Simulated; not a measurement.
# Where Zr_Si puts its levels in the gap of SiC (P6_3mc)

Wanted: the transition levels of a substitutional impurity in SiC (P6_3mc), from a cell of 108 host atoms with 1 Si taken out and 1 Zr put in.

Method: place-levels on r2SCAN runs: charge-transition levels and formation energies with image-charge correction and potential alignment at the atomic sites; PAW set soft_1.

**What experiment says.**

“Charge spill-out and work function of few-layer graphene on SiC(0001)” (2018, arxiv:1806.04908) quotes from earlier work for SiC, 6H (bulk crystal, literature): band gap (indirect gap, experimental literature value) 3.03 eV [Literature value cited in passing in the theory part; temperature and measurement method …].

### Step 1. The starting structure

The cell holds 108 atoms: 53 Si, 54 C and 1 Zr. Cell: a = 9.236 Å, b = 9.236 Å, c = 15.108 Å, α = 90.0°, β = 90.0°, γ = 120.0°. It derives from SiC (space group P6_3mc). Nearest the centre at fractional (0.667, 0.667, 0.500): Zr101 at 0.00 Å, C71 at 1.89 Å, C107 at 1.89 Å, C59 at 1.89 Å, C104 at 1.89 Å, Si77 at 3.08 Å, Si53 at 3.08 Å, Si5 at 3.08 Å.

The host's dielectric constants go in as inputs: (7.09, 7.09, 7.35) for the electrons alone, (10.43, 10.43, 10.95) with the ions, computed on the host (DFPT, PBEsol, on the r2SCAN cell), and a cell off the functional's own equilibrium shifts the ionic part.

The cell's shortest repeat is 9.2 Å.

### Step 2. What was run first

Levels follow from differences of total energies between charge states, each relaxed by itself.

Each atom starts 0.05 Å or so off its site in a random direction: a symmetric start keeps its symmetry, and would miss off-centre moves and Jahn–Teller distortions. Forces are taken at one point at (¼, ¼, ¼). The cell holds 1 electron more than the neutral one, with a uniform background that keeps it neutral on the whole. The electron count is odd, so at least one spin is unpaired; this run locks the moment at 1 μB.

The sampling was tested on the host first: at the k-points planned (1x1x1 shifted 0.25 0.25 0.25) its energy lies -0.041 eV an atom from the dense-mesh value, a large miss, so this sampling is coarse for the host.

One of the inputs; charge, spin and start change from state to state.

Input file qm1_M1.relax/input.yaml:

```yaml
crystal:
  lattice:
    - [3.07866498, 0.0, 0.0]
    - [-1.53933249, 2.66620208, 0.0]
    - [0.0, 0.0, 15.1078644]
  atoms:
    - { symbol: Si, position: [0.33333333, 0.66666667, 0.8329854] }
    - { symbol: Si, position: [0.66666667, 0.33333333, 0.3329854] }
    - { symbol: Si, position: [0.66666667, 0.33333333, 0.66650102] }
    - { symbol: Si, position: [0.33333333, 0.66666667, 0.16650102] }
    - { symbol: Si, position: [0.0, 0.0, 0.49972248] }
    - { symbol: Si, position: [0.0, 0.0, 0.99972248] }
    - { symbol: C, position: [0.0, 0.0, 0.87436694] }
    - { symbol: C, position: [0.0, 0.0, 0.37436694] }
    - { symbol: C, position: [0.33333333, 0.66666667, 0.70799668] }
    - { symbol: C, position: [0.66666667, 0.33333333, 0.20799668] }
    - { symbol: C, position: [0.66666667, 0.33333333, 0.54152848] }
    - { symbol: C, position: [0.33333333, 0.66666667, 0.04152848] }
  supercell: [3, 3, 1]
  defects: [{ substitution: { at: 100, symbol: Zr } }]
total_charge: -1
basis:
  ecutwfc: 500
  xc_grid: 2
hamiltonian:
  xc: r2scan
  pseudopotentials: { kind: paw, paw: { folder: soft_1 } }
kpoints:
  mp_grid: { grid: [1, 1, 1], shift: [0.25, 0.25, 0.25] }
magnetization:
  spin_polarized: true
  initial_magnetization: 1
  spin_locking: { lock_magnetization: hard }
scf:
  occupations: { method: fixed }
  max_iter: 80
output:
  forces: true
  charged_corrections:
    epsilon: [7.09, 7.09, 7.35]
    static_epsilon: [10.43, 10.43, 10.95]
relax:
  f_tol: 0.02
  max_steps: 80
  random_displacement: { amplitude: 0.05, seed: 2337 }
checkpoint:
  write: "../qm1_M1.relax.run"
  compress: false
  write_wavefunctions: true
  write_every: 100000
```

Launch:

```bash
dft run input.yaml --threads 4 --pin off --max-ram 15073MiB --backend cpu --events-out ev --progress --plain --runs-dir out
```

Defect states can disperse in a cell of this size, so the energy is taken again at a 2×2×2 shifted mesh, on the relaxed structure.

The run of this state that the levels use, under r2SCAN:

Input file qm1_M1.point/input.yaml:

```yaml
crystal:
  checkpoint: "../qm1_M1.relax.run"
  host: checkpoint
total_charge: -1
basis:
  ecutwfc: 500
  xc_grid: 2
hamiltonian:
  xc: r2scan
  pseudopotentials: { kind: paw, paw: { folder: soft_1 } }
kpoints:
  mp_grid: { grid: [2, 2, 2], shift: [0.5, 0.5, 0.5] }
magnetization:
  spin_polarized: true
  initial_magnetization: 1
  spin_locking: { lock_magnetization: hard }
scf:
  occupations: { method: fermi_dirac, width: 0.01 }
  max_iter: 80
output:
  forces: true
  eigenvalues: true
  charged_corrections:
    epsilon: [7.09, 7.09, 7.35]
    static_epsilon: [10.43, 10.43, 10.95]
    defect_position: [0.666667, 0.666667, 0.499722]
  eigenstates: { localisation: true }
  populations: true
  efg: {}
  band_densities: [{ bands: [v1, v1] }, { bands: [c1, c1] }]
  write_density: true
  write_potential: true
  volumetric_format: npy
  elf: true
checkpoint:
  read: "../qm1_M1.relax.run"
  write: "../qm1_M1.point.run"
  compress: false
  write_wavefunctions: false
  write_every: 100000
```

Relaxations under r2SCAN at one point at (¼, ¼, ¼); times on 4 threads of Arm Neoverse V1, shared host:

```
charge  moment (μB)  occupations    outcome  steps  largest displacement against the far atoms (Å)     time
    −1            1        fixed  converged      5                                            0.23  8.3 min
     0            0        fixed  converged      5                                            0.24  3.4 min
    +1            1        fixed  converged     25                                            0.36   36 min
```

Single points under r2SCAN at a 2×2×2 shifted mesh; times on 4 threads of Arm Neoverse V1, shared host:

```
charge  moment (μB)  occupations    outcome     time
    −1            1  fermi-dirac  converged   13 min
     0            0  fermi-dirac  converged  4.8 min
    +1            1  fermi-dirac  converged   11 min
```

Distances (Å) from Zr101 to the nearest atoms after relaxation with r2SCAN:

```
charge  moment (μB)      1.      2.      3.      4.       5.       6.
    −1            1  C 2.09  C 2.10  C 2.10  C 2.11  Si 3.08  Si 3.09
     0            0  C 2.08  C 2.09  C 2.10  C 2.10  Si 3.09  Si 3.09
    +1            1  C 2.09  C 2.10  C 2.11  C 2.13  Si 3.06  Si 3.08
```

### Step 3. place-levels, r2SCAN

A charged cell interacts with its images and the background, and its potential has another zero than the host's. place-levels removes the first by a point-charge model, screened by the static dielectric constant since the ions have relaxed around the charge, and the second by comparing potentials at atoms far from the defect.

The host is a run of the defect-free crystal in the same cutoffs, grids and k-points, so that basis and sampling errors cancel in part in the differences. The host is run in a cell of 12 atoms on a matching mesh. Its band edges are searched through the zone by a band path, so the gap is smaller than, or equal to, that on the mesh. Chemical potentials are energies per atom of Si (diamond) and Zr (hcp), run with the same functional and cutoff.

Input file levels.point.yaml:

```yaml
host:
  run: host.point.run
states: [qm1_M1.point.run, q0.point.run, qp1_M1.point.run]
geometry_from:
  qm1_M1.point.run: qm1_M1.relax.run
  q0.point.run: q0.relax.run
  qp1_M1.point.run: qp1_M1.relax.run
  host.point.run: host.relax.run
chemical_potentials:
  Si:
    energy: -639.06578
    dataset: <sha256 of the dataset>
  Zr:
    energy: -4195.051571
    dataset: "<sha256 of the dataset>"
epsilon: [7.09, 7.09, 7.35]
static_epsilon: [10.43, 10.43, 10.95]
vertical:
  - { from: qm1_M1.point.run, to: qm1_M1.point_neutral.run }
  - { from: qp1_M1.point.run, to: qp1_M1.point_neutral.run }
```

Launch:

```bash
dft place-levels levels.point.yaml -- --threads 4 --pin off --max-ram 15073MiB
```

Numbers of over 12 decimals in the logs are rounded to 6 here.

Output:

```text
[... repeated set-up lines and file paths are left out, and long positions are rounded to six places ...]
(+1/0) 0.176 eV beneath the valence edge (-0.358 eV without the band-filling correction), in the valence band
(0/-1) 2.406 eV above the valence edge (+2.680 eV without the band-filling correction), in the conduction band
formation energy of charge +1: +2.447 eV with the Fermi level at the valence edge
formation energy of charge 0: +2.271 eV with the Fermi level at the valence edge
formation energy of charge -1: +4.677 eV with the Fermi level at the valence edge
vertical -1 to 0: no energy, since no alignment is typed
  the change from vertical[0].from (qm1_M1.point.run) to vertical[0].to (qm1_M1.point_neutral.run): by its potential at epsilon [7.09, 7.09, 7.35] it stands at 0.672 0.661 0.554, with an rms radius of about 5.6 Å (2.7 2.7 4.1 Å across the planes of the cell's [...]
vertical +1 to 0: no energy, since no alignment is typed
  the change from vertical[1].from (qp1_M1.point.run) to vertical[1].to (qp1_M1.point_neutral.run): by its potential at epsilon [7.09, 7.09, 7.35] it stands at 0.624 0.708 0.340, with an rms radius of about 3.8 Å (1.4 1.4 3.2 Å across the planes of the cell's [...]
  edges by r2scan, gap 2.368 eV; the host is sampled to repeats of 18.47 Å
  the defect's cells are sampled to repeats of 18.47 Å, like sampling
  charge +1: -51694.7233 eV with its correction of +0.310 eV, at epsilon [10.43, 10.43, 10.95], aligned at sites: +0.1438 eV, mean over 73 atomic sites at or beyond 4.62 Å from the host's site at [0.6663, 0.6671, 0.4997] by the defect at [0.6667, 0.6667, [...]
  states[2] (qp1_M1.point.run): levels filled in part (TS 0.006 eV): its energy is of no whole electron's
  charge 0: +0.000 eV for its dipole among its images, +0.000 omitted
  charge -1: -51673.5338 eV with its correction of -0.081 eV, at epsilon [10.43, 10.43, 10.95], aligned at sites: +0.2478 eV, mean over 73 atomic sites at or beyond 4.62 Å from the host's site at [0.6663, 0.6671, 0.4997] by the defect at [0.6667, 0.6667, [...]
  states[0] (qm1_M1.point.run): levels filled in part (TS 0.006 eV): its energy is of no whole electron's
  of states[2] (qp1_M1.point.run): it parts from the run at its places by a charge that spreads by about 3.2 Å along one vector (2.6 Å or more is wide), by its potential at epsilon [7.09, 7.09, 7.35], taken for that of held ions (one typed too small widens [...]
  of states[0] (qm1_M1.point.run): it parts from the run at its places by a charge that spreads by about 2.7 Å along one vector (1.4 Å or more is wide), by its potential at epsilon [7.09, 7.09, 7.35], taken for that of held ions (one typed too small widens [...]
  vertical[0].from (qm1_M1.point.run): levels filled in part (TS 0.006 eV): its energy is of no whole electron's
  of vertical[0].from (qm1_M1.point.run): its sublattices stand up to 0.0144 Å off the host's, which by the two runs' forces adds about +0.01 eV to its energy against the host's, and moves the band edges: relax the crystal first, and build the cells on it; [...]
  vertical[1].from (qp1_M1.point.run): levels filled in part (TS 0.006 eV): its energy is of no whole electron's
  of vertical[1].from (qp1_M1.point.run): its sublattices stand up to 0.0259 Å off the host's, which by the two runs' forces adds about +0.01 eV to its energy against the host's, and moves the band edges: relax the crystal first, and build the cells on it; [...]
```

The job ended after 0.5 s (4 threads of Arm Neoverse V1, shared host).

Levels between the charges placed, in eV above the valence top:

```
        gap (eV)  (+1/0)  (0/−1)
r2SCAN      2.37   -0.18    2.41
```

Corrections by state:

```
charge  moment (μB)  image terms and alignment (eV)  band filling (eV)                                  ε used  over the lowest of its charge, as the program ranks them, band filling apart (eV)
    +1          1.0                           0.310             -0.182  principal values (10.43, 10.43, 10.95)                                                                              0.000
     0          0.0                           0.000                  -                                       -                                                                              0.000
    −1          1.0                          -0.081             -0.274  principal values (10.43, 10.43, 10.95)                                                                              0.000
```

The charged structures listed were also run neutral, and place-levels reads from each pair, by the potential or the spins, how wide the charge is by which they differ; that can be the carrier of either run.

```
charge  rms radius (Å)  spread where it is widest against the cell (Å)  wide from (Å)  reading
    +1             3.8                                            3.25           2.62     wide
    −1             5.6                                            2.70           1.39     wide
```

The neutral runs of these pairs need not share the spin of the lowest neutral state, and very wide values only mean spread over the cell.

From the program's caveats on the states, each cut to its opening words:

- charge +1 (1 μB): it parts from the run at its places by a charge that spreads by about 3.2 Å along one vector (2.6 Å or more is wide), by its potential at epsilon [7.09, 7.09, [...]
- charge +1 (1 μB): a band-filling correction moves a carrier to the host's band edge, which changes its energy by -0.182 eV
- charge +1 (1 μB): its alignment with the host at atomic sites is doubtful: the mean over the far sites moves by +0.0623 eV from their farther parts to their nearer, more than [...]
- charge +1 (1 μB): its sublattices stand up to 0.0259 Å off the host's, which by the two runs' forces adds about +0.01 eV to its energy against the host's, and moves the band [...]
- charge +1 (1 μB), −1 (1 μB): flagged: stability check not made
- charge −1 (1 μB): it parts from the run at its places by a charge that spreads by about 2.7 Å along one vector (1.4 Å or more is wide), by its potential at epsilon [7.09, 7.09, [...]
- charge −1 (1 μB): a band-filling correction moves a carrier to the host's band edge, which changes its energy by -0.274 eV
- charge −1 (1 μB): its alignment with the host at atomic sites is doubtful: the mean over the far sites moves by -0.0557 eV from their farther parts to their nearer, more than [...]
- charge −1 (1 μB): the host's ions (past the first shell or, of a walk that freed a part, those that it held) aren't shown at rest: they stand up to 0.063 Å off their sites, 1.70 [...]
- charge −1 (1 μB): its sublattices stand up to 0.0144 Å off the host's, which by the two runs' forces adds about +0.01 eV to its energy against the host's, and moves the band [...]
- charge −1 (1 μB): its moments are held at its close (magnetization.spin_locking), by a field of 0.019 eV a Bohr magneton, and its energy and levels are of the state that this [...]

The host's formation energy from the elements is -0.356 eV per atom; it sets how far the chemical potentials can move.

Formation energies (eV), C-rich (Δμ(C) = 0.00 eV, Δμ(Si) = -0.71 eV, Δμ(Zr) = 0.00 eV):

```
charge  Fermi level at the valence top  at the conduction bottom
    +1                            1.73                      4.10
     0                            1.56                      1.56
    −1                            3.96                      1.60
```

Formation energies (eV), Si-rich (Δμ(Si) = 0.00 eV, Δμ(C) = -0.71 eV, Δμ(Zr) = 0.00 eV):

```
charge  Fermi level at the valence top  at the conduction bottom
    +1                            2.45                      4.82
     0                            2.27                      2.27
    −1                            4.68                      2.31
```

### Step 4. Effect of the sampling

The relaxations' own energies give the levels at their sampling, for comparison.

Input file levels.relax_mesh.yaml:

```yaml
host:
  run: host.relax.run
states: [qm1_M1.relax.run, q0.relax.run, qp1_M1.relax.run]
chemical_potentials:
  Si:
    energy: -639.06578
    dataset: <sha256 of the dataset>
  Zr:
    energy: -4195.051571
    dataset: "<sha256 of the dataset>"
```

Launch:

```bash
dft place-levels levels.relax_mesh.yaml -- --threads 4 --pin off --max-ram 15073MiB
```

Output:

```text
[...]
formation energy of charge +1: +2.735 eV with the Fermi level at the valence edge
formation energy of charge 0: +2.593 eV with the Fermi level at the valence edge
formation energy of charge -1: +5.014 eV with the Fermi level at the valence edge
  edges by r2scan, gap 2.378 eV; the host is sampled to repeats of 16.00 Å
[... the lines on each state left out ...]
```

The job ended after 0.16 s (4 threads).

Levels between neighbouring charges, in eV above the valence top:

```
                        gap (eV)  (+1/0)  (0/−1)
one point at (¼, ¼, ¼)      2.38   -0.14    2.42
  a 2×2×2 shifted mesh      2.37   -0.18    2.41
```

Going from one point at (¼, ¼, ¼) to a 2×2×2 shifted mesh moves formation energies against the elements by up to 0.34 eV; band-filling terms, which differ between samplings, are in these energies.

### Step 5. Results

| Property | Result |
| --- | --- |
| gap of the host | 2.37 eV (r2SCAN) |
| level (plus 1/0) | 0.18 eV below the valence top (-0.36 eV above the valence top without the band-filling term) |
| level (0/minus 1) | 2.41 eV above the valence top, past the conduction bottom (2.68 eV above the valence top without the band-filling term) |
| lowest of the charges placed, just above the valence top (0.02 eV) | 0 |
| lowest of the charges placed, just below the conduction bottom (0.02 eV) | 0 |
| lowest formation energy at mid-gap of the charges run, C-rich | 1.56 eV |
| lowest formation energy at mid-gap of the charges run, Si-rich | 2.27 eV |

In words: Of the charges placed (−1, 0 and +1), 0 is the lowest from 0.02 eV above the valence top to 0.02 eV below the conduction bottom, a gap of 2.37 eV. States placed: +1 at 1 μB; 0 at 0 μB; −1 at 1 μB. Other spin states or structures, where not listed, weren't placed. The program finds carriers beyond a band edge of the host and adds a band-filling term at charge −1 (-0.27 eV) and +1 (-0.18 eV); steps to such a charge show no bound level, and a defect level inside a band would be read the same way. Zr is taken at its element; compounds, which aren't counted here, bound the chemical potentials and would shift these formation energies. Going from one point at (¼, ¼, ¼) to a 2×2×2 shifted mesh moves formation energies against the elements by up to 0.34 eV; band-filling terms, which differ between samplings, are in these energies. The program doubts the alignment of potentials for at least one state, a sign that the cell is small. What this leaves open: r2SCAN makes the gap too small and tends to spread out bound carriers; force components of up to 0.35 eV/Å remain in a run at the final settings.

Comparison with the measured values:

| quantity | measured | r2SCAN |
| --- | --- | --- |
| band gap (least gap of the host) (eV) | 3.03 | 2.37 (-0.66 eV) |

Measured values from arxiv:1806.04908 (2018).

**Verdict.** The band gap is off by -0.66 eV: a clear miss. Local and semilocal functionals usually give gaps below the measured ones. Zero-point and thermal motion shift the measured gap.

[Logs are printed without paths, hosts, clocks, repeated set-up lines and the standing remarks that a program may print on its own settings, such as how far it seeks lower states.]

[Hosts, paths, dates, database ids (printed as entryN), source tags and the programs' standing remarks are cut or masked in the printed files.]

[Where a table of states has a column of steps, it counts the stored structures, which are thinned; the runs took as many ionic steps or more.]

[A defect's name tells the site on which it was built; relaxed atoms can leave that site.]

[For some hosts the program warned that the k-mesh of the response run may be too coarse for force constants and the static dielectric constant; such warnings are not shown here.]
